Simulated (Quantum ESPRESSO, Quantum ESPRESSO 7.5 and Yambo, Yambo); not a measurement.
**A GW chain in Yambo: SnTe (Fm-3m)**

Wanted: ground state, empty states, screening and self-energy for SnTe (Fm-3m).

Main program and level: Quantum ESPRESSO 7.5 and Yambo 5.3.0; PBE and many-body steps on it, plane waves.

The database entry behind the starting cell differs from later determinations by our own check (about 0.3 % short), so it need not match the best structure at ambient conditions.

## Step 1: Starting point

The structure is cubic, space group Fm-3m (No. 225). Conventional cell: a = 6.302 Å, b = 6.302 Å, c = 6.302 Å, α = 90.00°, β = 90.00°, γ = 90.00°. Sn has 6 Te at 3.15 Å nearest. Te has 6 Sn at 3.15 Å nearest. Farther neighbours and most contacts between anions are not listed.

The cell and positions come from the Crystallography Open Database and are kept as given unless a step says otherwise. Spin-orbit coupling is left out unless a step names it.

## Step 2: Ground state

This step: Quantum ESPRESSO 7.5; DFT, PBE, plane waves, norm-conserving pseudopotentials.

The ground-state density comes first.

pw.in

```
&control
  calculation = 'scf'
  prefix = 'x'
  outdir = 'o'
  pseudo_dir = 'pseudo'
/
&system
  ibrav = 0
  nat = 2
  ntyp = 2
  ecutwfc = 88.0
  nbnd = 28
  force_symmorphic = .true.
/
&electrons
  conv_thr = 1e-10
  electron_maxstep = 80
  mixing_beta = 0.5
/
ATOMIC_SPECIES
  Sn 118.71 Sn.upf
  Te 127.6 Te.upf
CELL_PARAMETERS angstrom
  0.0000000000 3.1508500000 3.1508500000
  3.1508500000 -0.0000000000 3.1508500000
  3.1508500000 3.1508500000 -0.0000000000
ATOMIC_POSITIONS crystal
  Sn 0.0000000000 0.0000000000 0.0000000000
  Te 0.5000000000 0.5000000000 0.5000000000
K_POINTS automatic
  6 6 6 0 0 0
```

Command:

```bash
OMP_NUM_THREADS=1 mpirun -n 4 pw.x -nk 4 -in pw.in > pw.out
```

The log of the run:

```text
Program PWSCF v.7.5 starts

     This program is part of the open-source Quantum ESPRESSO suite
     for quantum simulation of materials; please cite
         "P. Giannozzi et al., J. Phys.:Condens. Matter 21 395502 (2009);
         "P. Giannozzi et al., J. Phys.:Condens. Matter 29 465901 (2017);
         "P. Giannozzi et al., J. Chem. Phys. 152 154105 (2020);
     in publications or presentations arising from this work. More details at
     Message from routine setup:
     using ibrav=0 with symmetry is DISCOURAGED, use correct ibrav instead

     G-vector sticks info

     bravais-lattice index     =            0
     lattice parameter (alat)  =       8.4206  a.u.
     unit-cell volume          =     422.1918 (a.u.)^3
     number of atoms/cell      =            2
     number of atomic types    =            2
     number of electrons       =        46.00
     number of Kohn-Sham states=           28
     kinetic-energy cutoff     =      88.0000  Ry
     charge density cutoff     =     352.0000  Ry
     scf convergence threshold =      1.0E-10
     mixing beta               =       0.5000
     number of iterations used =            8  plain     mixing
     Exchange-correlation= PBE
                           (   1   4   3   4   0   0   0)

     celldm(1)=   8.420572  celldm(2)=   0.000000  celldm(3)=   0.000000
     celldm(4)=   0.000000  celldm(5)=   0.000000  celldm(6)=   0.000000

     crystal axes: (cart. coord. in units of alat)
               a(1) = (   0.000000   0.707107   0.707107 )
               a(2) = (   0.707107  -0.000000   0.707107 )
               a(3) = (   0.707107   0.707107  -0.000000 )

     reciprocal axes: (cart. coord. in units 2 pi/alat)
               b(1) = ( -0.707107  0.707107  0.707107 )
               b(2) = (  0.707107 -0.707107  0.707107 )
               b(3) = (  0.707107  0.707107 -0.707107 )
     Pseudo is Norm-conserving + core correction, Zval = 22.0
     Generated using ONCVPSP code by D. R. Hamann
     Using radial grid of 1628 points,  6 beta functions with:
     Pseudo is Norm-conserving + core correction, Zval = 24.0
     Generated using ONCVPSP code by D. R. Hamann
     Using radial grid of 1294 points,  8 beta functions with:
     Sn               22.00   118.71000     Sn( 1.00)
     Te               24.00   127.60000     Te( 1.00)

     48 Sym. Ops., with inversion, found

   Cartesian axes

     site n.     atom                  positions (alat units)
         1        Sn     tau(   1) = (   0.0000000   0.0000000   0.0000000  )
         2        Te     tau(   2) = (   0.7071068   0.7071068   0.7071068  )

     number of k points=    16
                       cart. coord. in units 2pi/alat
        k(    1) = (   0.0000000   0.0000000   0.0000000), wk =   0.0092593
        k(    2) = (   0.1178511   0.1178511  -0.1178511), wk =   0.0740741
        k(    3) = (   0.2357023   0.2357023  -0.2357023), wk =   0.0740741
        k(    4) = (  -0.3535534  -0.3535534   0.3535534), wk =   0.0370370
        k(    5) = (   0.2357023   0.0000000  -0.0000000), wk =   0.0555556
        k(    6) = (   0.3535534   0.1178511  -0.1178511), wk =   0.2222222
        k(    7) = (  -0.2357023  -0.4714045   0.4714045), wk =   0.2222222
        k(    8) = (  -0.1178511  -0.3535534   0.3535534), wk =   0.2222222
        k(    9) = (   0.0000000  -0.2357023   0.2357023), wk =   0.1111111
        k(   10) = (   0.4714045   0.0000000  -0.0000000), wk =   0.0555556
     [... 4 further rows ...]
        k(   15) = (  -0.1178511  -0.3535534   0.5892557), wk =   0.2222222
        k(   16) = (  -0.7071068   0.2357023   0.0000000), wk =   0.1111111

     Dense  grid:    47183 G-vectors     FFT dimensions: (  54,  54,  54)

     Initial potential from superposition of free atoms

     starting charge      45.9983, renormalised to      46.0000
     Starting wfcs are   26 randomized atomic wfcs +    2 random wfcs

     per-process dynamical memory:    44.8 Mb

     Self-consistent Calculation

     iteration #  1     ecut=    88.00 Ry     beta= 0.50

     Threshold (ethr) on eigenvalues was too large:
     Diagonalizing with lowered threshold

     total energy              =   -1004.17162930 Ry
     estimated scf accuracy    <       0.01657360 Ry

     iteration #  2     ecut=    88.00 Ry     beta= 0.50

     total energy              =   -1004.17503977 Ry
     estimated scf accuracy    <       0.00163190 Ry

     iteration #  3     ecut=    88.00 Ry     beta= 0.50

     total energy              =   -1004.17532841 Ry
     estimated scf accuracy    <       0.00031498 Ry

     iteration #  4     ecut=    88.00 Ry     beta= 0.50

     total energy              =   -1004.17534826 Ry
     estimated scf accuracy    <       0.00001189 Ry

     iteration #  5     ecut=    88.00 Ry     beta= 0.50

     total energy              =   -1004.17535009 Ry
     estimated scf accuracy    <       0.00000042 Ry

     iteration #  6     ecut=    88.00 Ry     beta= 0.50

     total energy              =   -1004.17535021 Ry
     estimated scf accuracy    <       0.00000002 Ry

     iteration #  7     ecut=    88.00 Ry     beta= 0.50

     total energy              =   -1004.17535021 Ry
     estimated scf accuracy    <          4.2E-09 Ry

     iteration #  8     ecut=    88.00 Ry     beta= 0.50

     total energy              =   -1004.17535022 Ry
     estimated scf accuracy    <          3.1E-10 Ry

     iteration #  9     ecut=    88.00 Ry     beta= 0.50

     End of self-consistent calculation

          k = 0.0000 0.0000 0.0000 (  5961 PWs)   bands (ev):

  -148.3226-118.5147 -98.3463 -98.3463 -98.3463 -74.2890 -74.2890 -74.2890
   -25.6108 -25.6108 -25.6075 -25.6075 -25.6075 -10.4585 -10.4585 -10.4542
   -10.4542 -10.4542  -1.3370   6.7833   9.3285   9.3285   9.3285  14.8236
    14.8236  14.8236  16.2477  16.2478

          k = 0.1179 0.1179-0.1179 (  5907 PWs)   bands (ev):

  -148.3226-118.5147 -98.3463 -98.3463 -98.3463 -74.2890 -74.2890 -74.2890
   -25.6102 -25.6102 -25.6069 -25.6067 -25.6067 -10.4597 -10.4597 -10.4537
   -10.4524 -10.4524  -1.1058   5.6641   9.3709   9.3709  10.0751  13.7744
    13.7744  13.8235  16.2424  16.8120

          k = 0.2357 0.2357-0.2357 (  5888 PWs)   bands (ev):

  -148.3226-118.5147 -98.3463 -98.3463 -98.3463 -74.2890 -74.2890 -74.2890
   -25.6101 -25.6101 -25.6063 -25.6061 -25.6061 -10.4628 -10.4628 -10.4528
   -10.4488 -10.4488  -0.5045   3.9874   9.5245   9.5245  10.8699  12.4251
    12.4251  12.4830  17.3580  18.3543

          k =-0.3536-0.3536 0.3536 (  5900 PWs)   bands (ev):

     [... further k-points ...]

     highest occupied, lowest unoccupied level (ev):    11.4833   11.5768

!    total energy              =   -1004.17535022 Ry
     estimated scf accuracy    <          2.2E-12 Ry

     The total energy is the sum of the following terms:
     one-electron contribution =    -717.05193140 Ry
     hartree contribution      =     343.94690988 Ry
     xc contribution           =    -126.32848664 Ry
     ewald contribution        =    -504.74184207 Ry

     convergence has been achieved in   9 iterations

     XML data file, charge density, pseudopotentials, collected wavefunctions

=------------------------------------------------------------------------------=
   JOB DONE.
=------------------------------------------------------------------------------=
```

The job ended after 17 s (4 MPI ranks of Intel Xeon 6975P-C (Granite Rapids), shared host; peak memory 0.39 GiB; 66 s of CPU time).

This step gave:

| Property | Result |
| --- | --- |
| total energy | -13662.5017 eV |
| gap | 0.09347 eV |
| k of the valence top | 0, 0, -0.5 |
| k of the conduction bottom | 0, 0, -0.5 |
| least direct gap | 0.09347 eV |

The gap is direct, at (0.000, 0.000, -0.500).

## Step 3: Bands along the symmetry lines

Levels along a band path, at the cheap level, show where the edges lie and whether the meshes to come will hold them.

pw.in

```
&control
  calculation = 'bands'
  prefix = 'x'
  outdir = 'o'
  pseudo_dir = 'pseudo'
/
&system
  ibrav = 0
  nat = 2
  ntyp = 2
  ecutwfc = 88.0
  nbnd = 29
  force_symmorphic = .true.
/
&electrons
  conv_thr = 1e-9
  electron_maxstep = 80
  diago_full_acc = .true.
  diago_thr_init = 5e-6
/
ATOMIC_SPECIES
  Sn 118.71 Sn.upf
  Te 127.6 Te.upf
CELL_PARAMETERS angstrom
  0.0000000000 3.1508500000 3.1508500000
  3.1508500000 -0.0000000000 3.1508500000
  3.1508500000 3.1508500000 -0.0000000000
ATOMIC_POSITIONS crystal
  Sn 0.0000000000 0.0000000000 0.0000000000
  Te 0.5000000000 0.5000000000 0.5000000000
K_POINTS crystal
  50
  0.00000000 0.00000000 0.00000000 1
  0.06250000 0.00000000 0.06250000 1
  0.12500000 0.00000000 0.12500000 1
  0.18750000 0.00000000 0.18750000 1
  0.25000000 0.00000000 0.25000000 1
  0.31250000 0.00000000 0.31250000 1
  0.37500000 0.00000000 0.37500000 1
  0.43750000 0.00000000 0.43750000 1
  0.50000000 0.00000000 0.50000000 1
  0.51562500 0.03125000 0.51562500 1
  0.53125000 0.06250000 0.53125000 1
  0.54687500 0.09375000 0.54687500 1
  0.56250000 0.12500000 0.56250000 1
  0.57812500 0.15625000 0.57812500 1
  0.59375000 0.18750000 0.59375000 1
  0.60937500 0.21875000 0.60937500 1
  0.62500000 0.25000000 0.62500000 1
  0.37500000 0.37500000 0.75000000 1
  0.32812500 0.32812500 0.65625000 1
  0.28125000 0.28125000 0.56250000 1
  0.23437500 0.23437500 0.46875000 1
  0.18750000 0.18750000 0.37500000 1
  0.14062500 0.14062500 0.28125000 1
  0.09375000 0.09375000 0.18750000 1
  0.04687500 0.04687500 0.09375000 1
  0.00000000 0.00000000 0.00000000 1
  0.06250000 0.06250000 0.06250000 1
  0.12500000 0.12500000 0.12500000 1
  0.18750000 0.18750000 0.18750000 1
  0.25000000 0.25000000 0.25000000 1
  0.31250000 0.31250000 0.31250000 1
  0.37500000 0.37500000 0.37500000 1
  0.43750000 0.43750000 0.43750000 1
  0.50000000 0.50000000 0.50000000 1
  0.50000000 0.46875000 0.53125000 1
  0.50000000 0.43750000 0.56250000 1
  0.50000000 0.40625000 0.59375000 1
  0.50000000 0.37500000 0.62500000 1
  0.50000000 0.34375000 0.65625000 1
  0.50000000 0.31250000 0.68750000 1
  0.50000000 0.28125000 0.71875000 1
  0.50000000 0.25000000 0.75000000 1
  0.50000000 0.21875000 0.71875000 1
  0.50000000 0.18750000 0.68750000 1
  0.50000000 0.15625000 0.65625000 1
  0.50000000 0.12500000 0.62500000 1
  0.50000000 0.09375000 0.59375000 1
  0.50000000 0.06250000 0.56250000 1
  0.50000000 0.03125000 0.53125000 1
  0.50000000 0.00000000 0.50000000 1
```

The log of the run:

```text
[banner, memory and clock lines left out]
Program PWSCF v.7.5 starts

     Atomic positions and unit cell read from directory:
     o/x.save/

     Message from routine setup:
     using ibrav=0 with symmetry is DISCOURAGED, use correct ibrav instead

     G-vector sticks info

     bravais-lattice index     =            0
     lattice parameter (alat)  =       8.4206  a.u.
     unit-cell volume          =     422.1918 (a.u.)^3
     number of atoms/cell      =            2
     number of atomic types    =            2
     number of electrons       =        46.00
     number of Kohn-Sham states=           29
     kinetic-energy cutoff     =      88.0000  Ry
     charge density cutoff     =     352.0000  Ry
     Exchange-correlation= PBE
                           (   1   4   3   4   0   0   0)

     celldm(1)=   8.420572  celldm(2)=   0.000000  celldm(3)=   0.000000
     celldm(4)=   0.000000  celldm(5)=   0.000000  celldm(6)=   0.000000

     crystal axes: (cart. coord. in units of alat)
               a(1) = (   0.000000   0.707107   0.707107 )
               a(2) = (   0.707107  -0.000000   0.707107 )
               a(3) = (   0.707107   0.707107  -0.000000 )

     reciprocal axes: (cart. coord. in units 2 pi/alat)
               b(1) = ( -0.707107  0.707107  0.707107 )
               b(2) = (  0.707107 -0.707107  0.707107 )
               b(3) = (  0.707107  0.707107 -0.707107 )
     Pseudo is Norm-conserving + core correction, Zval = 22.0
     Generated using ONCVPSP code by D. R. Hamann
     Using radial grid of 1628 points,  6 beta functions with:
     Pseudo is Norm-conserving + core correction, Zval = 24.0
     Generated using ONCVPSP code by D. R. Hamann
     Using radial grid of 1294 points,  8 beta functions with:
     Sn               22.00   118.71000     Sn( 1.00)
     Te               24.00   127.60000     Te( 1.00)

     48 Sym. Ops., with inversion, found

   Cartesian axes

     site n.     atom                  positions (alat units)
         1        Sn     tau(   1) = (   0.0000000   0.0000000   0.0000000  )
         2        Te     tau(   2) = (   0.7071068   0.7071068   0.7071068  )

     number of k points=    50
                       cart. coord. in units 2pi/alat
        k(    1) = (   0.0000000   0.0000000   0.0000000), wk =   0.0400000
        k(    2) = (   0.0000000   0.0883883   0.0000000), wk =   0.0400000
        k(    3) = (   0.0000000   0.1767767   0.0000000), wk =   0.0400000
[...]
[... 38 further rows ...]
        k(   49) = (   0.0441942   0.7071068   0.0000000), wk =   0.0400000
        k(   50) = (   0.0000000   0.7071068   0.0000000), wk =   0.0400000

     Dense  grid:    47183 G-vectors     FFT dimensions: (  54,  54,  54)

     The potential is recalculated from file :
     o/x.save/charge-density

     Starting wfcs are   26 randomized atomic wfcs +    3 random wfcs

     Band Structure Calculation

     End of band structure calculation

          k = 0.0000 0.0000 0.0000 (  5961 PWs)   bands (ev):

  -148.3226-118.5147 -98.3463 -98.3463 -98.3463 -74.2890 -74.2890 -74.2890
   -25.6109 -25.6109 -25.6075 -25.6075 -25.6075 -10.4585 -10.4585 -10.4542
   -10.4542 -10.4542  -1.3370   6.7833   9.3285   9.3285   9.3285  14.8236
    14.8236  14.8236  16.2478  16.2478  16.2478

          k = 0.0000 0.0884 0.0000 (  5909 PWs)   bands (ev):

  -148.3226-118.5147 -98.3463 -98.3463 -98.3463 -74.2890 -74.2890 -74.2890
   -25.6104 -25.6104 -25.6071 -25.6069 -25.6069 -10.4590 -10.4581 -10.4542
[...]
14.8297  14.8297  15.9761  16.4842  16.4842

          k = 0.0000 0.1768 0.0000 (  5910 PWs)   bands (ev):

  -148.3226-118.5147 -98.3463 -98.3463 -98.3463 -74.2890 -74.2890 -74.2890
[...]
14.8978  14.8978  15.4537  17.1128  17.1128

          k =-0.0000 0.2652 0.0000 (  5906 PWs)   bands (ev):

[...]
k = 0.0000 0.4419-0.0000 (  5882 PWs)   bands (ev):

[...]
k =-0.0000 0.5303 0.0000 (  5874 PWs)   bands (ev):

[...]
k = 0.0000 0.6187-0.0000 (  5882 PWs)   bands (ev):

[...]
k = 0.4640 0.4640-0.0000 (  5890 PWs)   bands (ev):

[...]
k = 0.3315 0.3315-0.0000 (  5883 PWs)   bands (ev):

[...]
k = 0.3094 0.7071-0.0000 (  5872 PWs)   bands (ev):

[...]
k = 0.2210 0.7071-0.0000 (  5880 PWs)   bands (ev):

[...]
k = 0.1768 0.7071-0.0000 (  5884 PWs)   bands (ev):

[...]
k = 0.0442 0.7071 0.0000 (  5882 PWs)   bands (ev):

  -148.3226-118.5147 -98.3463 -98.3463 -98.3463 -74.2890 -74.2890 -74.2890
[...]
16.2265  16.4131  17.8276  20.7343  21.7043

          k = 0.0000 0.7071 0.0000 (  5874 PWs)   bands (ev):

  -148.3226-118.5147 -98.3463 -98.3463 -98.3463 -74.2890 -74.2890 -74.2890
   -25.6108 -25.6094 -25.6072 -25.6050 -25.6050 -10.4765 -10.4577 -10.4535
   -10.4431 -10.4431   0.2425   4.9995   5.8951   7.7289   7.7289  13.6539
    16.3970  16.3970  17.8573  20.6210  22.0565

     XML data file, pseudopotentials, collected wavefunctions
```

Run time: 10 s. Hardware: 4 MPI ranks; peak memory 0.31 GiB.

Numbers from this step:

| Item | Value |
| --- | --- |
| gap | 0.09347 eV |
| k of the valence top | 0.5, 0.5, 0.5 |
| k of the conduction bottom | 0.5, 0.5, 0.5 |
| least direct gap | 0.09347 eV |

The gap is 0.093 eV, as in the run before at this level.

The electronic bands at the labelled points (eV, zero at the top of the highest filled band):

| point | band 20 | band 21 | band 22 | band 23 | band 24 | band 25 | band 26 | band 27 |
| --- | --- | --- | --- | --- | --- | --- | --- | --- |
| Γ | -4.70 | -2.15 | -2.15 | -2.15 | 3.34 | 3.34 | 3.34 | 4.76 |
| halfway | -6.37 | -3.07 | -3.07 | -2.05 | 2.02 | 3.00 | 3.87 | 3.87 |
| X | -6.48 | -5.59 | -3.75 | -3.75 | 2.17 | 4.91 | 4.91 | 6.37 |
| halfway | -6.83 | -5.49 | -3.63 | -3.42 | 2.57 | 4.25 | 4.49 | 6.14 |
| U | -7.44 | -5.19 | -3.26 | -2.73 | 3.01 | 3.08 | 4.19 | 5.55 |
| jump to K | -7.44 | -5.19 | -3.26 | -2.73 | 3.01 | 3.08 | 4.19 | 5.55 |
| halfway | -6.98 | -3.43 | -1.63 | -0.29 | 0.56 | 0.72 | 3.63 | 5.20 |
| Γ | -4.70 | -2.15 | -2.15 | -2.15 | 3.34 | 3.34 | 3.34 | 4.76 |
| halfway | -6.69 | -2.05 | -2.05 | -0.96 | 1.56 | 1.56 | 1.63 | 5.13 |
| L | -8.35 | -1.82 | -1.82 | 0.00 | 0.09 | 0.36 | 0.36 | 7.76 |
| halfway | -7.97 | -3.78 | -3.39 | -0.95 | 0.50 | 2.91 | 3.57 | 6.03 |
| W | -7.38 | -4.84 | -4.84 | -0.84 | 0.84 | 4.62 | 4.62 | 6.06 |
| halfway | -7.01 | -5.39 | -4.13 | -2.59 | 2.93 | 3.02 | 5.17 | 5.92 |
| X | -6.48 | -5.59 | -3.75 | -3.75 | 2.17 | 4.91 | 4.91 | 6.37 |

The electronic bands as a text plot (rows in eV, shown from -8.0 to 4.8 only):

```
    4.5 |++       +   +++   ++     ++++++++            ++++    ++
    4.0 |  ++ ++++      +++   ++                       +   ++
    3.4 |+++++  ++       +      ++++++++              +       +
    2.9 |     ++++      +++          +  +++          ++      +
    2.4 | +       ++++++   +               +                  +++
    1.8 |     ++           +++     ++      ++       ++      +
    1.3 |  ++               ++   ++         +++     +      +
    0.8 |    +                +++              +  ++   ++++
    0.2 |                                       +++++++
   -0.3 |                       *              ** **
   -0.8 |  ***                ** **         ***     ********
   -1.4 |                   **     **      *                *
   -1.9 | *   **           *  ********  ************
   -2.4 |****               **     ******           *        *
   -2.9 |    ***         ***     **                  *        *
   -3.5 |       ***** *****     *                    **        **
   -4.0 |            *        **                      **     ****
   -4.5 |*        *         **        **                ** **
   -5.1 | *        **    ***         *  *                 ***
   -5.6 |  **        ****          **    **                  ****
   -6.1 |    ***                 **        *
   -6.7 |       ********                    *                 ***
   -7.2 |               ***     *            **          *****
   -7.7 |                  *****               *      ***
         Γ           X  U|K            Γ         L        W     X
```

[end of part 1 of 3]

[Paths, hosts, dates, memory and timing lines, banners, echoed tables and standing remarks are left out of the program output.]

[Logs are printed without paths, hosts, clocks, repeated set-up lines and the standing remarks that a program may print on its own settings, such as how far it seeks lower states.]

[Runs of the session that timed out or met a known fault of the program may be left out.]

[Hosts, paths, dates, database ids (printed as entryN), source tags and the programs' standing remarks are cut or masked in the printed files.]
